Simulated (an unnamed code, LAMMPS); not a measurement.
# C in place of Si at several sites of glassy 67SiO2-6Al2O3-28SrO (mol %) (102 atoms)

At which site of glassy 67SiO2-6Al2O3-28SrO (mol %) (102 atoms) does C in place of Si cost least, and what about the site decides it?

Program: the unnamed code. Level of theory: Kohn-Sham DFT, PBE, PAW (set soft_2), plane waves. Results are calculated unless marked as measured.

### Step 1. Set-up

The cell holds 102 atoms: 24 Si, 4 Al, 10 Sr and 64 O. Its edges and angles: a = 11.334 Å, b = 11.334 Å, c = 11.334 Å, α = 90.0°, β = 90.0°, γ = 90.0°. 102 atoms (24 Si, 4 Al, 10 Sr, 64 O) placed at random at 2.96 g/cm³, melted at 4000 K for 10 ps at fixed volume with the Morse and Coulomb pair potential with partial charges (Pedone, Malavasi, Menziani, Cormack and Segre, J. Phys. Chem. B 110, 11780 (2006)). Quenched from 4000 K to 300 K at 10 K/ps and fixed volume, held 10 ps at zero pressure.

What the set-up can't give: The quench rate of 10 K/ps is many orders above laboratory rates, so the cell is likely richer in defects and strain than a real sample. The starting topology of bonds comes from the classical model, and needn't be the one that DFT or experiment would give. Only the Γ point is sampled, in a cell whose shortest periodic width is 11 Å.

### Step 2. Single point at the start

The forces at the start show how far the geometry lies from a minimum of this functional.

input.yaml reads:

```yaml
crystal:
  lattice:
    - [11.33364, 0.0, 0.0]
    - [0.0, 11.33364, 0.0]
    - [0.0, 0.0, 11.33364]
  atoms:
    - { symbol: Si, position: [0.41798, 0.92157, 0.07239] }
    - { symbol: Si, position: [0.02336, 0.53893, 0.35058] }
    - { symbol: Si, position: [0.45247, 0.30476, 0.50109] }
    - { symbol: Si, position: [0.15545, 0.31986, 0.94843] }
    - { symbol: Si, position: [0.56877, 0.42781, 0.72224] }
    - { symbol: Si, position: [0.04501, 0.78908, 0.24354] }
    - { symbol: Si, position: [0.62118, 0.99956, 0.22089] }
    - { symbol: Si, position: [0.28577, 0.692, 0.03284] }
    - { symbol: Si, position: [0.68569, 0.41245, 0.37444] }
    - { symbol: Si, position: [0.275, 0.92645, 0.28948] }
    - { symbol: Si, position: [0.34127, 0.13512, 0.90193] }
    - { symbol: Si, position: [0.02924, 0.77474, 0.97474] }
    - { symbol: Si, position: [0.78539, 0.18177, 0.11293] }
    - { symbol: Si, position: [0.51216, 0.04382, 0.47811] }
    - { symbol: Si, position: [0.90541, 0.05275, 0.70309] }
    - { symbol: Si, position: [0.26891, 0.50618, 0.24514] }
    - { symbol: Si, position: [0.82043, 0.81173, 0.58248] }
    - { symbol: Si, position: [0.62632, 0.63137, 0.53198] }
    - { symbol: Si, position: [0.39143, 0.6972, 0.39951] }
    - { symbol: Si, position: [0.67429, 0.75294, 0.93467] }
    - { symbol: Si, position: [0.84789, 0.94862, 0.3429] }
    - { symbol: Si, position: [0.36142, 0.50151, 0.85413] }
    - { symbol: Si, position: [0.9812, 0.59142, 0.61222] }
    - { symbol: Si, position: [0.258, 0.65878, 0.65116] }
    - { symbol: Al, position: [0.87448, 0.20145, 0.4745] }
    - { symbol: Al, position: [0.93894, 0.41692, 0.11285] }
    - { symbol: Al, position: [0.88231, 0.57313, 0.86546] }
    - { symbol: Al, position: [0.85688, 0.97547, 0.95956] }
    - { symbol: Sr, position: [0.8677, 0.29545, 0.82516] }
    - { symbol: Sr, position: [0.12354, 0.35588, 0.61845] }
    - { symbol: Sr, position: [0.65266, 0.43811, 0.00725] }
    - { symbol: Sr, position: [0.0974, 0.209, 0.2522] }
    - { symbol: Sr, position: [0.74519, 0.65226, 0.2316] }
    - { symbol: Sr, position: [0.47568, 0.89633, 0.70804] }
    - { symbol: Sr, position: [0.21139, 0.09331, 0.55728] }
    - { symbol: Sr, position: [0.63425, 0.15505, 0.80278] }
    - { symbol: Sr, position: [0.19113, 0.93621, 0.82373] }
    - { symbol: Sr, position: [0.48421, 0.25162, 0.17595] }
    - { symbol: O, position: [0.85434, 0.07081, 0.07513] }
    - { symbol: O, position: [0.92871, 0.72043, 0.59974] }
    - { symbol: O, position: [0.4944, 0.3296, 0.64313] }
    - { symbol: O, position: [0.73896, 0.92187, 0.25234] }
    - { symbol: O, position: [0.5947, 0.04375, 0.59047] }
    - { symbol: O, position: [0.47826, 0.17567, 0.4538] }
    - { symbol: O, position: [0.82279, 0.85442, 0.44478] }
    - { symbol: O, position: [0.49678, 0.46191, 0.84096] }
    - { symbol: O, position: [0.15115, 0.48808, 0.31582] }
    - { symbol: O, position: [0.97103, 0.8989, 0.2859] }
    - { symbol: O, position: [0.70427, 0.73525, 0.59147] }
    - { symbol: O, position: [0.34487, 0.99215, 0.18061] }
    - { symbol: O, position: [0.97821, 0.51869, 0.48234] }
    - { symbol: O, position: [0.84634, 0.93169, 0.65361] }
    - { symbol: O, position: [0.36211, 0.58758, 0.3183] }
    - { symbol: O, position: [0.75895, 0.86444, 0.96808] }
    - { symbol: O, position: [0.04399, 0.04219, 0.69657] }
    - { symbol: O, position: [0.56755, 0.79966, 0.85956] }
    - { symbol: O, position: [0.26278, 0.40692, 0.89111] }
    - { symbol: O, position: [0.94129, 0.49353, 0.24926] }
    - { symbol: O, position: [0.70312, 0.55323, 0.4346] }
    - { symbol: O, position: [0.64634, 0.67894, 0.05115] }
    - { symbol: O, position: [0.77211, 0.31596, 0.42298] }
    - { symbol: O, position: [0.58624, 0.53908, 0.63615] }
    - { symbol: O, position: [0.67805, 0.4296, 0.23915] }
    - { symbol: O, position: [0.32618, 0.55142, 0.72386] }
    - { symbol: O, position: [0.99455, 0.67382, 0.89424] }
    - { symbol: O, position: [0.76022, 0.65634, 0.86394] }
    - { symbol: O, position: [0.03133, 0.68104, 0.33609] }
    - { symbol: O, position: [0.55607, 0.99358, 0.35186] }
    - { symbol: O, position: [0.32203, 0.38589, 0.19851] }
    - { symbol: O, position: [0.07405, 0.30484, 0.839] }
    - { symbol: O, position: [0.52007, 0.69049, 0.46062] }
    - { symbol: O, position: [0.44848, 0.20833, 0.93516] }
    - { symbol: O, position: [0.92117, 0.519, 0.71529] }
    - { symbol: O, position: [0.17272, 0.83524, 0.23381] }
    - { symbol: O, position: [0.08555, 0.36605, 0.06154] }
    - { symbol: O, position: [0.37004, 0.9938, 0.95852] }
    - { symbol: O, position: [0.26923, 0.77324, 0.72293] }
    - { symbol: O, position: [0.54682, 0.94454, 0.11509] }
    [... 18 atom lines left out ...]
    - { symbol: O, position: [0.22431, 0.18455, 0.97119] }
    - { symbol: O, position: [0.72506, 0.23383, 0.99767] }
    - { symbol: O, position: [0.36362, 0.81665, 0.3449] }
    - { symbol: O, position: [0.98756, 0.74891, 0.11452] }
    - { symbol: O, position: [0.87674, 0.47676, 0.98468] }
    - { symbol: O, position: [0.12214, 0.60922, 0.63635] }
kpoints:
  mp_grid: { grid: [1, 1, 1] }
hamiltonian:
  xc: pbe
scf:
  occupations: { method: fermi_dirac, width: 0.025 }
output:
  forces: true
```

Run with:

```
> dft run input.yaml --threads 4 --pin off --max-ram 8192MiB --backend cpu --events-out ev --progress --plain --runs-dir out
```

Numbers of over 12 decimals in the logs are rounded to 6 here.

The program printed:

```text
Engine: dft, x86_64-unknown-linux-gnu
Pseudopotentials: kind: paw
Pseudopotential: Si, paw, valence charge 4, recommended cutoff 420 eV (normal), Si.paw
Pseudopotential: Al, paw, valence charge 3, recommended cutoff 420 eV (normal), Al.paw
Pseudopotential: Sr, paw, valence charge 10, recommended cutoff 420 eV (normal), Sr.paw
Pseudopotential: O, paw, valence charge 6, recommended cutoff 420 eV (normal), O.paw
[... 5 lines on functional and potentials left out ...]
Crystal: 102 atoms, lattice volume = 1455.822 Å³
Basis set: ecut = 420 eV, 28425 PW (Γ), exchange–correlation on 160×160×160 points (8 copies of the dense FFT grid, shifted against one another)
Bands: 398, of which v1, the nominal top of the filled ones, is band 296 counted from 1 (295 counted from 0)
Symmetry: 1 space group operations
Space group: P1 (ITA 1), of the structure as read, at distance tolerance 1.1e-4 Å
k-points: 1
[... 9 lines on functional and potentials left out ...]
Initial density: superposition of atomic densities (neutral atoms: chi_scale 0, normalization atom), corrected by the library's trained network
Initial wavefunctions: pseudopotential atomic-orbital guess
Functional: x = pbe(κ = 0.804, μ = 0.219515), c = pbe(β = 0.066725)
SCF iter   1: F=—  HF=-89285.980665 eV  |F-HF|=—  |Δ(HF+E_count)|=         —  Δρ=1.96e-3  dr2=5.48e-2  ethr=1.77e-3  ⟨swp⟩=7.0  Hψ=2059  notcnv=0  defer=93
preconditioner: auto → Resta (q_TF=auto, 2.348 Å⁻¹)  ε∞=3.3  [insulator: Δε(μ)=2.886 eV  Ē_g=15.448 eV  σ=0.025 eV  W_gap=1.00  n_scr=304 (ndim 8)  ℏωp=23.3 eV  f_vac=0.111  D(μ)=0.00/eV (n_scr^D=0)  ε∞_Penn≈3.3]
SCF iter   2: F=—  HF=-89285.994163 eV  |F-HF|=—  |Δ(HF+E_count)|=   1.35e-2  Δρ=1.02e-3  dr2=1.25e-2  ethr=9.25e-6  ⟨swp⟩=2.0  Hψ=760  notcnv=0  defer=96
SCF iter   3: F=—  HF=-89285.999530 eV  |F-HF|=—  |Δ(HF+E_count)|=   5.37e-3  Δρ=4.60e-4  dr2=3.74e-3  ethr=2.11e-6  ⟨swp⟩=2.0  Hψ=534  notcnv=0  defer=41
automatic band count: iteration 3 solves 343 bands in place of 398: the levels show a gap, and the empty bands left out lie too high to hold charge; the band table lists the bands solved (type scf.n_extra_bands for more)
SCF iter   4: F=—  HF=-89286.000139 eV  |F-HF|=—  |Δ(HF+E_count)|=   6.09e-4  Δρ=1.27e-4  dr2=2.90e-4  ethr=6.32e-7  ⟨swp⟩=2.0  Hψ=531  notcnv=0  defer=41
SCF iter   5: F=—  HF=-89286.000239 eV  |F-HF|=—  |Δ(HF+E_count)|=   1.00e-4  Δρ=8.19e-5  dr2=8.98e-5  ethr=4.90e-8  ⟨swp⟩=2.0  Hψ=531  notcnv=0  defer=41
SCF iter   6: F=—  HF=-89285.997411 eV  |F-HF|=—  |Δ(HF+E_count)|=   2.83e-3  Δρ=2.90e-5  dr2=1.11e-5  ethr=1.52e-8  ⟨swp⟩=2.0  Hψ=540  notcnv=0  defer=41
SCF iter   7: F=—  HF=-89285.997415 eV  |F-HF|=—  |Δ(HF+E_count)|=   3.50e-6  Δρ=1.04e-5  dr2=1.54e-6  ethr=1.88e-9  ⟨swp⟩=2.0  Hψ=531  notcnv=0  defer=41
SCF iter   8: F=—  HF=-89285.997416 eV  |F-HF|=—  |Δ(HF+E_count)|=   1.02e-6  Δρ=5.38e-6  dr2=4.03e-7  ethr=2.60e-10  ⟨swp⟩=2.0  Hψ=614  notcnv=0  defer=41
SCF iter   9: F=-89285.997416 eV  HF=-89285.997416 eV  |F-HF|=2.25e-8  |Δ(HF+E_count)|=   1.80e-7  Δρ=1.48e-6  dr2=3.29e-8  ethr=1.69e-11  ⟨swp⟩=3.0  Hψ=1189  notcnv=0
SCF 1 converged in 9 iterations: F = -89285.997416 eV  dr2 = 3.29e-8
  greatest PAW one-centre occupation: 0.987 electrons in one spin orbital (limit 2), on the Sr atom at site 28 (counted from 0), in its partial waves of l = 0
SCF converged after 9 iterations
Free energy (F): -89285.997416 eV
Harris-Foulkes:  -89285.997416 eV  (|F-HF|=2.25e-8)
Internal energy: -89285.997416 eV  (E = F + TS)
E sigma→0 (E₀):  -89285.997416 eV
Fermi energy:    6.445529 eV
--- Per-component energies (eV) ---
  E_band       = -2699.890613
  E_kinetic    = 15078.089053
  E_local      = -38203.319194  (includes V_loc(G=0)·N_el)
  E_nonlocal   = 5726.436088
  E_hartree    = 13256.569464
  E_xc         = -8008.947680
  E_vxc        = -8975.804112  (∫ρ·V_xc dr)
  E_paw        = -51302.606427  (= ΣΔE_a)
  E_vpaw       = -2838.592443  (= ΣTr[D̂ρ^β])
  E_aug_tail   = 0.163351  (compensation charges beyond the density's cutoff)
  E_ewald      = -25832.382070
  E_smearing   = -0.000000  (= −TS)
  E_closure    = 0.000000  (closes the sum)
  Σ components = -89285.997416   (vs F -89285.997416, Δ=0.00e0)
--- Forces (eV/Å), atoms counted from 1 ---
  atom   1  Si    -2.85523082     1.34014139     0.61838061
  atom   2  Si     1.37195972     1.71798737    -0.59681700
  atom   3  Si     4.07055387     1.26170433     1.37600736
  atom   4  Si     2.76768096    -0.44949421    -0.73279702
  atom   5  Si    -2.18164973    -0.05734080    -3.62252572
  atom   6  Si    -1.12159571    -1.18732732    -1.10461484
  atom   7  Si     1.18590725    -2.30681417     3.82401183
  atom   8  Si    -1.87897353    -1.27754302     2.63849277
  atom   9  Si    -1.83723729    -0.13468834     3.22071260
  atom  10  Si     0.80203008    -3.20336894    -0.55142734
  atom  11  Si    -1.00414809    -0.76746536     1.15770404
  atom  12  Si     0.73111453     0.86593806     3.49120125
  atom  13  Si    -1.59639759    -0.16680352    -0.33589344
  atom  14  Si     0.35387589    -0.98059331     0.94555305
[...]
atom 101  O     -0.83293601    -1.14408096     0.28653897
  atom 102  O     -0.44033161    -1.13415129    -0.00387059
  max |Σ_I F_I| component: 3.70e-5 eV/Å
```

Wall time 7.2 s (4 threads of Intel Xeon Platinum 8559C (Emerald Rapids), shared host); peak memory 2 GiB.

Reading the cycles: dr2 is the Hartree energy of the density residual (eV), the measure of convergence; HF is the Harris–Foulkes estimate of the energy, which meets the free energy F at convergence.

The r.m.s. force at the start is 1.4 eV/Å.

### Step 3. Relaxation

With the cell held, the atoms are moved downhill towards a nearby minimum.

input.yaml reads:

```yaml
crystal:
  lattice:
    - [11.33364, 0.0, 0.0]
    - [0.0, 11.33364, 0.0]
    - [0.0, 0.0, 11.33364]
  atoms:
    [... the 102 atom lines of step 2 ...]
kpoints:
  mp_grid: { grid: [1, 1, 1] }
hamiltonian:
  xc: pbe
scf:
  occupations: { method: fermi_dirac, width: 0.025 }
output:
  forces: true
relax:
  f_tol: 0.05
  max_steps: 120
```

The program printed:

```text
[...]
Crystal: 102 atoms, lattice volume = 1455.822 Å³
Basis set: ecut = 420 eV, 28425 PW (Γ), exchange–correlation on 160×160×160 points (8 copies of the dense FFT grid, shifted against one another)
Bands: 398, of which v1, the nominal top of the filled ones, is band 296 counted from 1 (295 counted from 0)
Symmetry: 1 space group operations
[...]
k-points: 1
[...]
SCF iter   1: F=—  HF=-89285.980664 eV  |F-HF|=—  |Δ(HF+E_count)|=         —  Δρ=1.96e-3  dr2=5.48e-2  ethr=1.77e-3  ⟨swp⟩=7.0  Hψ=2059  notcnv=0  defer=93
[...]
SCF iter   6: F=-89285.997411 eV  HF=-89285.997412 eV  |F-HF|=4.85e-7  |Δ(HF+E_count)|=   1.09e-5  Δρ=2.87e-5  dr2=1.10e-5  ethr=1.06e-8  ⟨swp⟩=4.0  Hψ=1091  notcnv=0
SCF 1 converged in 6 iterations: F = -89285.997411 eV  dr2 = 1.10e-5
[...]
relax step   1: F+E_penalty+E_count = -89285.99741111 eV  Δ(F+E_penalty+E_count) = +0.000e0 eV  max|allowed force component| = 5.304e0 eV/Å  Δτ_max = 0.0000 Å  (6 SCF iters, dr2 threshold 6.25e-5 eV, accepted)
[...]
relax step   2: F+E_penalty+E_count = -89290.89065895 eV  Δ(F+E_penalty+E_count) = -4.893e0 eV  max|allowed force component| = 2.721e0 eV/Å  Δτ_max = 0.1965 Å  (6 SCF iters, dr2 threshold 1.00e-4 eV, accepted)
[...]
relax step   3: F+E_penalty+E_count = -89293.66768398 eV  Δ(F+E_penalty+E_count) = -2.777e0 eV  max|allowed force component| = 9.896e-1 eV/Å  Δτ_max = 0.1978 Å  (7 SCF iters, dr2 threshold 1.00e-4 eV, accepted)
relax step   4: F+E_penalty+E_count = -89294.50596869 eV  Δ(F+E_penalty+E_count) = -8.383e-1 eV  max|allowed force component| = 6.559e-1 eV/Å  Δτ_max = 0.2000 Å  (6 SCF iters, dr2 threshold 1.00e-4 eV, accepted)
relax step   5: F+E_penalty+E_count = -89294.99309394 eV  Δ(F+E_penalty+E_count) = -4.871e-1 eV  max|allowed force component| = 3.611e-1 eV/Å  Δτ_max = 0.1932 Å  (7 SCF iters, dr2 threshold 5.69e-5 eV, accepted)
relax step   6: F+E_penalty+E_count = -89295.13583824 eV  Δ(F+E_penalty+E_count) = -1.427e-1 eV  max|allowed force component| = 2.422e-1 eV/Å  Δτ_max = 0.2000 Å  (7 SCF iters, dr2 threshold 3.95e-5 eV, accepted)
relax step   7: F+E_penalty+E_count = -89295.26057374 eV  Δ(F+E_penalty+E_count) = -1.247e-1 eV  max|allowed force component| = 1.664e-1 eV/Å  Δτ_max = 0.1953 Å  (7 SCF iters, dr2 threshold 1.78e-5 eV, accepted)
relax step   8: F+E_penalty+E_count = -89295.38970533 eV  Δ(F+E_penalty+E_count) = -1.291e-1 eV  max|allowed force component| = 1.944e-1 eV/Å  Δτ_max = 0.2000 Å  (7 SCF iters, dr2 threshold 1.25e-5 eV, accepted)
relax step   9: F+E_penalty+E_count = -89295.40599759 eV  Δ(F+E_penalty+E_count) = -1.629e-2 eV  max|allowed force component| = 2.622e-1 eV/Å  Δτ_max = 0.2000 Å  (7 SCF iters, dr2 threshold 1.78e-5 eV, accepted)
relax step  10: F+E_penalty+E_count = -89295.44604256 eV  Δ(F+E_penalty+E_count) = -4.004e-2 eV  max|allowed force component| = 1.545e-1 eV/Å  Δτ_max = 0.0948 Å  (5 SCF iters, dr2 threshold 6.87e-5 eV, accepted)
relax step  11: F+E_penalty+E_count = -89295.47029564 eV  Δ(F+E_penalty+E_count) = -2.425e-2 eV  max|allowed force component| = 1.248e-1 eV/Å  Δτ_max = 0.0508 Å  (6 SCF iters, dr2 threshold 8.29e-6 eV, accepted)
relax step  12: F+E_penalty+E_count = -89295.51020692 eV  Δ(F+E_penalty+E_count) = -3.991e-2 eV  max|allowed force component| = 9.780e-2 eV/Å  Δτ_max = 0.2000 Å  (7 SCF iters, dr2 threshold 5.41e-6 eV, accepted)
relax step  13: F+E_penalty+E_count = -89295.47953681 eV  Δ(F+E_penalty+E_count) = +3.067e-2 eV  max|allowed force component| = 2.655e-1 eV/Å  Δτ_max = 0.2000 Å  (8 SCF iters, dr2 threshold 5.87e-6 eV, rejected (line search))
relax step  14: F+E_penalty+E_count = -89295.52911450 eV  Δ(F+E_penalty+E_count) = -1.891e-2 eV  max|allowed force component| = 1.041e-1 eV/Å  Δτ_max = 0.0989 Å  (9 SCF iters, accepted)
relax step  15: F+E_penalty+E_count = -89295.53433762 eV  Δ(F+E_penalty+E_count) = -5.223e-3 eV  max|allowed force component| = 9.247e-2 eV/Å  Δτ_max = 0.0645 Å  (6 SCF iters, dr2 threshold 6.65e-6 eV, accepted)
relax step  16: F+E_penalty+E_count = -89295.53706639 eV  Δ(F+E_penalty+E_count) = -2.729e-3 eV  max|allowed force component| = 1.219e-1 eV/Å  Δτ_max = 0.0551 Å  (6 SCF iters, dr2 threshold 6.75e-6 eV, accepted)
relax step  17: F+E_penalty+E_count = -89295.54501981 eV  Δ(F+E_penalty+E_count) = -7.953e-3 eV  max|allowed force component| = 2.901e-1 eV/Å  Δτ_max = 0.2000 Å  (8 SCF iters, dr2 threshold 1.17e-5 eV, accepted)
relax step  18: F+E_penalty+E_count = -89295.56238712 eV  Δ(F+E_penalty+E_count) = -1.737e-2 eV  max|allowed force component| = 1.584e-1 eV/Å  Δτ_max = 0.0653 Å  (5 SCF iters, dr2 threshold 8.41e-5 eV, accepted)
relax step  19: F+E_penalty+E_count = -89295.54393681 eV  Δ(F+E_penalty+E_count) = +1.845e-2 eV  max|allowed force component| = 2.099e-1 eV/Å  Δτ_max = 0.2000 Å  (7 SCF iters, dr2 threshold 7.48e-6 eV, rejected (line search))
relax step  20: F+E_penalty+E_count = -89295.55156402 eV  Δ(F+E_penalty+E_count) = +1.082e-2 eV  max|allowed force component| = 2.693e-1 eV/Å  Δτ_max = 0.1000 Å  (9 SCF iters, rejected (line search))
relax step  21: F+E_penalty+E_count = -89295.57775449 eV  Δ(F+E_penalty+E_count) = -1.537e-2 eV  max|allowed force component| = 2.432e-2 eV/Å  Δτ_max = 0.0500 Å  (9 SCF iters, accepted)
relax step  22: F+E_penalty+E_count = -89295.57581000 eV  Δ(F+E_penalty+E_count) = +1.944e-3 eV  max|allowed force component| = 1.020e-1 eV/Å  Δτ_max = 0.0786 Å  (9 SCF iters, rejected (line search))
[...]
relax step  23: F+E_penalty+E_count = -89295.57918717 eV  Δ(F+E_penalty+E_count) = -1.433e-3 eV  max|allowed force component| = 1.608e-2 eV/Å  Δτ_max = 0.0258 Å  (9 SCF iters, accepted)
SCF converged after 9 iterations
Free energy (F): -89295.579187 eV
[...]
Internal energy: -89295.579187 eV  (E = F + TS)
E sigma→0 (E₀):  -89295.579187 eV
Fermi energy:    6.527815 eV
[...]
--- Forces (eV/Å), atoms counted from 1 ---
  atom   1  Si     0.00131769     0.00075926     0.00666896
  atom   2  Si    -0.00361871     0.00036343    -0.00176549
  atom   3  Si    -0.00398566     0.00326997     0.00710140
  atom   4  Si    -0.00301528     0.00566275    -0.00504304
  atom   5  Si    -0.00857691    -0.00177324     0.00550879
  atom   6  Si    -0.00067012     0.00417430    -0.00206257
  atom   7  Si    -0.00045969     0.00924386    -0.00203654
  atom   8  Si     0.00563868    -0.00628784    -0.00189247
  atom   9  Si     0.00085031    -0.00285946    -0.00345192
  atom  10  Si     0.00135782     0.00146809     0.00068186
  atom  11  Si     0.00035525     0.00703466     0.00382219
  atom  12  Si     0.00619729    -0.00724479     0.00569260
  atom  13  Si     0.00617386     0.01133120     0.00255456
  atom  14  Si     0.00158835     0.00233300    -0.01121937
[...]
atom 101  O     -0.00186294     0.00112812     0.00424784
  atom 102  O     -0.00592051     0.00018052    -0.00818540
  max |Σ_I F_I| component: 3.86e-5 eV/Å
--- Relaxed structure (23 steps of the walk, 19 accepted, 0 SCFs on fresh bases) ---
  F+E_penalty+E_count = -89295.57918717 eV   max|allowed force component| = 1.608e-2 eV/Å
  atoms:
    - { symbol: Si, position: [0.409631, 0.919246, 0.110997] }
    - { symbol: Si, position: [0.020186, 0.548722, 0.339725] }
    - { symbol: Si, position: [0.458216, 0.310500, 0.505391] }
    - { symbol: Si, position: [0.163690, 0.302732, 0.919126] }
[...]
- { symbol: O, position: [0.110731, 0.617585, 0.624901] }
```

It took 2.2 min on 4 threads; peak memory 2 GiB.

The relaxation converged after 23 steps, 9.58 eV below its start, with a largest force component of 0.016 eV/Å.

(Continued in part 2 of 2.)

[Logs are printed without paths, hosts, clocks, repeated set-up lines and the standing remarks that a program may print on its own settings, such as how far it seeks lower states.]

[Hosts, paths, dates, database ids (printed as entryN), source tags and the programs' standing remarks are cut or masked in the printed files.]
